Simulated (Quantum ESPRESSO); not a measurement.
# SrMn2P2: where do free moments turn?, part 2 of 2

Wanted: energies and final angles of several spin textures of SrMn2P2

Quantum ESPRESSO 7.5; LDA; plane waves with GBRV 1.5 LDA potentials, no spin-orbit coupling.

So far, absolute magnetization (μB): step 2 (start 1: collinear parallel) 4.15; step 3 (start 2: random 2) 4.25; step 4 (start 3: two sublattices 120 degrees apart) 5.10.

### Step 5. Start 4: collinear alternating

pw.in

```
&CONTROL
  calculation = 'scf'
  prefix = 'pwscf'
  outdir = './tmp'
  pseudo_dir = './pseudo'
  disk_io = 'nowf'
/
&SYSTEM
  ibrav = 0
  nat = 5
  ntyp = 4
  ecutwfc = 34
  ecutrho = 238
  nbnd = 68
  occupations = 'smearing'
  smearing = 'fd'
  degauss = 0.00734986
  noncolin = .true.
  starting_magnetization(1) = 0
  starting_magnetization(2) = 0.2333
  angle1(2) = 0
  angle2(2) = 0
  starting_magnetization(3) = 0.2333
  angle1(3) = 180
  angle2(3) = 0
  starting_magnetization(4) = 0
/
&ELECTRONS
  conv_thr = 5d-08
  electron_maxstep = 150
  mixing_beta = 0.3
/
ATOMIC_SPECIES
Sr     87.6200 sr_lda_v1.uspp.F.UPF
Mn1    54.9380 mn_lda_v1.5.uspp.F.UPF
Mn2    54.9380 mn_lda_v1.5.uspp.F.UPF
P      30.9738 p_lda_v1.5.uspp.F.UPF
CELL_PARAMETERS angstrom
   3.8517263772    0.0000000000    0.0000000000
  -1.9258631886    3.3356928911    0.0000000000
   0.0000000000    0.0000000000    7.1257470000
ATOMIC_POSITIONS crystal
Sr      0.0000000000    0.0000000000    0.0000000000
Mn1     0.6666666700    0.3333333300    0.3877740000
Mn2     0.3333333300    0.6666666700    0.6122260000
P       0.6666666700    0.3333333300    0.7059410000
P       0.3333333300    0.6666666700    0.2940590000
K_POINTS automatic
5 5 3 0 0 0
```

The run is started by

```console
> OMP_NUM_THREADS=1 mpirun -n 4 pw.x -nk 4 -in pw.in > pw.out
```

Log:

```text
     [... lines left out ...]
Program PWSCF v.7.5 starts
     [... lines left out ...]
     number of atoms/cell      =            5
     [... lines left out ...]
     number of electrons       =        50.00
     number of Kohn-Sham states=           68
     kinetic-energy cutoff     =      34.0000  Ry
     charge density cutoff     =     238.0000  Ry
     scf convergence threshold =      5.0E-08
     [... lines left out ...]
     Noncollinear calculation without spin-orbit
     [... lines left out ...]
      6 Sym. Ops. (no inversion) found
     [... lines left out ...]
     number of k points=    16  Fermi-Dirac smearing, width (Ry)=  0.0073
     [... lines left out ...]
     iteration # 15     ecut=    34.00 Ry     beta= 0.30
     [... lines left out ...]
     atom number    1 relative position :    0.0000   0.0000   0.0000
     [... lines left out ...]
     magnetization :         -0.000000    0.000000   -0.000000
     [... lines left out ...]
     atom number    2 relative position :    0.5000   0.2887   0.7174
     [... lines left out ...]
     magnetization :         -0.000000    0.000000    2.171276
     [... lines left out ...]
     atom number    3 relative position :   -0.0000   0.5774   1.1326
     [... lines left out ...]
     magnetization :         -0.000000    0.000000   -2.171108
     [... lines left out ...]
     atom number    4 relative position :    0.5000   0.2887   1.3060
     [... lines left out ...]
     magnetization :         -0.000000    0.000000    0.021560
     [... lines left out ...]
     atom number    5 relative position :   -0.0000   0.5774   0.5440
     [... lines left out ...]
     magnetization :         -0.000000    0.000000   -0.021568
     [... lines left out ...]
     the Fermi energy is    10.6451 ev
!    total energy              =    -523.95071599 Ry
     estimated scf accuracy    <       0.00000003 Ry
     smearing contrib. (-TS)   =      -0.01017328 Ry
     [... lines left out ...]
     total magnetization       =     0.00     0.00     0.00 Bohr mag/cell
     absolute magnetization    =     5.10 Bohr mag/cell
     convergence has been achieved in  15 iterations
```

Elapsed: 47 s, on 4 MPI ranks of Arm Neoverse V1, shared host; peak memory 0.56 GiB.

Spin moment in the atom's sphere by atom:

```
atom  x (μB)  y (μB)  z (μB)  size
 Sr1    0.00    0.00    0.00  0.00
 Mn2    0.00    0.00    2.17  2.17
 Mn3    0.00    0.00   -2.17  2.17
  P4    0.00    0.00    0.02  0.02
  P5    0.00    0.00   -0.02  0.02
```

Numbers from this step:

```yaml
smearing_term_ts: 0.1384 eV
magnetization: 0, 0, 0 μB
absolute_magnetization: 5.1 μB
final_state: antiferromagnetic
```

### Step 6. A faulty input

One input was spoiled on purpose, to see how the program answers.

pw.in

```
&CONTROL
  calculation = 'scf'
  prefix = 'pwscf'
  outdir = './tmp'
  pseudo_dir = './pseudo'
  disk_io = 'nowf'
/
&SYSTEM
  ibrav = 0
  nat = 5
  ntyp = 3
  ecutwfc = 34
  ecutrho = 238
  nbnd = 38
  occupations = 'smearing'
  smearing = 'fd'
  degauss = 0.00734986
  nspin = 2
  starting_magnetization(1) = 0
  starting_magnetization(2) = 0.2333
  starting_magnetization(3) = 0
/
&ELECTRONS
  conv_thr = 5d-08
  electron_maxstep = 75
  mixing_beta = 0.3
/
ATOMIC_SPECIES
Sr     87.6200 sr_lda_v1.uspp.F.UPF
Mn     54.9380 mn_lda_v1.5.uspp.F.UPF
P      30.9738 p_lda_v1.5.uspp.F.UPF
CELL_PARAMETERS bohr
   3.8517263772    0.0000000000    0.0000000000
  -1.9258631886    3.3356928911    0.0000000000
   0.0000000000    0.0000000000    7.1257470000
ATOMIC_POSITIONS crystal
Sr      0.0000000000    0.0000000000    0.0000000000
Mn      0.6666666700    0.3333333300    0.3877740000
Mn      0.3333333300    0.6666666700    0.6122260000
P       0.6666666700    0.3333333300    0.7059410000
P       0.3333333300    0.6666666700    0.2940590000
K_POINTS automatic
5 5 3 0 0 0
```

Log:

```text
[banner, memory and clock lines left out]
Program PWSCF v.7.5 starts

     Message from routine setup:
     using ibrav=0 with symmetry is DISCOURAGED, use correct ibrav instead

     bravais-lattice index     =            0
     lattice parameter (alat)  =       3.8517  a.u.
     unit-cell volume          =      91.5529 (a.u.)^3
     number of atoms/cell      =            5
     number of atomic types    =            3
     number of electrons       =        50.00
     number of Kohn-Sham states=           38
     kinetic-energy cutoff     =      34.0000  Ry
     charge density cutoff     =     238.0000  Ry
     scf convergence threshold =      5.0E-08
     mixing beta               =       0.3000
     number of iterations used =            8  plain     mixing
     Exchange-correlation=  SLA  PZ   NOGX NOGC
                           (   1   1   0   0   0   0   0)

     [... lines left out ...]
     PseudoPot. # 1 for Sr read from file:
     sr_lda_v1.uspp.F.UPF
     Pseudo is Ultrasoft + core correction, Zval = 10.0

     PseudoPot. # 2 for Mn read from file:
     mn_lda_v1.5.uspp.F.UPF
     Pseudo is Ultrasoft + core correction, Zval = 15.0

     PseudoPot. # 3 for P  read from file:
     p_lda_v1.5.uspp.F.UPF
     Pseudo is Ultrasoft + core correction, Zval =  5.0

     atomic species   valence    mass     pseudopotential
     Sr               10.00    87.62000     Sr( 1.00)
     Mn               15.00    54.93800     Mn( 1.00)
     P                 5.00    30.97380     P ( 1.00)

     Starting magnetic structure
     atomic species   magnetization
     Sr              0.000
     Mn              0.233
     P               0.000

     12 Sym. Ops., with inversion, found

   Cartesian axes

     site n.     atom                  positions (alat units)
         1        Sr     tau(   1) = (   0.0000000   0.0000000   0.0000000  )
         2        Mn     tau(   2) = (   0.5000000   0.2886751   0.7173873  )
         3        Mn     tau(   3) = (  -0.0000000   0.5773503   1.1326266  )
         4        P      tau(   4) = (   0.5000000   0.2886751   1.3060006  )
         5        P      tau(   5) = (  -0.0000000   0.5773503   0.5440132  )

     number of k points=    12  Fermi-Dirac smearing, width (Ry)=  0.0073

     Dense  grid:     5687 G-vectors     FFT dimensions: (  20,  20,  36)

     Smooth grid:     2409 G-vectors     FFT dimensions: (  15,  15,  27)

     Check: negative core charge=   -0.000006
     Generating pointlists ...
     new r_m :   0.3272 (alat units)  1.2604 (a.u.) for type    1
     new r_m :   0.2428 (alat units)  0.9352 (a.u.) for type    2
     new r_m :   0.2428 (alat units)  0.9352 (a.u.) for type    3

     Initial potential from superposition of free atoms

     starting charge      48.9725, renormalised to      50.0000

     negative rho (up, down):  1.530E-02 1.679E-02
     Starting wfcs are   47 randomized atomic wfcs

     Self-consistent Calculation

     iteration #  1     ecut=    34.00 Ry     beta= 0.30
     Davidson diagonalization with overlap
     ethr =  1.00E-02,  avg # of iterations =  6.2

     negative rho (up, down):  1.492E-02 1.620E-02

     total energy              =    -496.80227306 Ry
     estimated scf accuracy    <       6.58757887 Ry

     total magnetization       =     0.45 Bohr mag/cell
     absolute magnetization    =     0.56 Bohr mag/cell

     [... further iterations left out ...]

     iteration # 11     ecut=    34.00 Ry     beta= 0.30
     Davidson diagonalization with overlap
     ethr =  2.34E-10,  avg # of iterations =  1.7

     negative rho (up, down):  1.676E-02 1.676E-02

     Magnetic moment per site  (integrated on atomic sphere of radius R)
     atom   1 (R=0.327)  charge=  4.7974  magn=  0.0000
     atom   2 (R=0.243)  charge=  9.5282  magn=  0.0000
     atom   3 (R=0.243)  charge=  9.5282  magn=  0.0000
     atom   4 (R=0.243)  charge=  1.1581  magn= -0.0000
     atom   5 (R=0.243)  charge=  1.1581  magn= -0.0000

     End of self-consistent calculation

     [... lines left out ...]
     the Fermi energy is    79.3408 ev

!    total energy              =    -498.50886139 Ry
     estimated scf accuracy    <          2.4E-09 Ry
     smearing contrib. (-TS)   =      -0.00147351 Ry
     internal energy E=F+TS    =    -498.50738787 Ry

     The total energy is F=E-TS. E is the sum of the following terms:
     one-electron contribution =      13.21034973 Ry
     hartree contribution      =     128.47181292 Ry
     xc contribution           =    -101.57994738 Ry
     ewald contribution        =    -538.60960315 Ry

     total magnetization       =    -0.00 Bohr mag/cell
     absolute magnetization    =     0.00 Bohr mag/cell

     convergence has been achieved in  11 iterations
```

Elapsed: 3.4 s, on 4 MPI ranks; peak memory 0.22 GiB.

The run converged, but its input is faulty, so its numbers are not to be trusted.

The fault in the input: cell vectors in angstrom declared as bohr.

### Step 7. The textures together

Textures, by row:

```
                            start        final state  energy over the lowest (meV a seeded atom)  smallest moment (μB)  largest moment (μB)  net moment (μB a cell)  angles to the first moment (degrees)
               collinear parallel      ferromagnetic                                       14.31                 1.773                1.773                   3.734                                     0
                         random 2      non-collinear                                       15.55                 1.802                1.803                   3.427                                    51
two sublattices 120 degrees apart  antiferromagnetic                                     6.92e-4                  2.17                 2.17                 0.01627                                   180
            collinear alternating  antiferromagnetic                                           0                 2.171                2.171                       0                                   180
```

### Step 8. Outcome

* lowest start: two sublattices 120 degrees apart and collinear alternating
* its final state: antiferromagnetic
* its moments: 2.17 μB
* its net moment: 0 μB a cell

What this shows: The best non-collinear state lies 16 meV a seeded atom over the best collinear one. The mesh is coarse, so differences of some ten meV can be noise where moments are itinerant. Directions relax slowly, so a converged state can be a saddle point, above all where symmetry holds it. Without spin–orbit coupling only the angles between moments matter. The cell holds only so many moments, so longer spirals cannot form in it. Energies are free energies at an electronic temperature of 1160 K, which lowers moments and differences where the moments are itinerant. The cutoff lies under the 40 Ry that these files are usually run at.

[Logs and program files are shortened in this print: banners, set-up blocks, solver, clock and traceback lines can be left out without a mark of their own.]

[Logs are printed without paths, hosts, clocks, repeated set-up lines and the standing remarks that a program may print on its own settings, such as how far it seeks lower states.]

[Hosts, paths, dates, database ids (printed as entryN), source tags and the programs' standing remarks are cut or masked in the printed files.]

[Where a cell is said to come from a database of computed structures, the database is the Materials Project.]
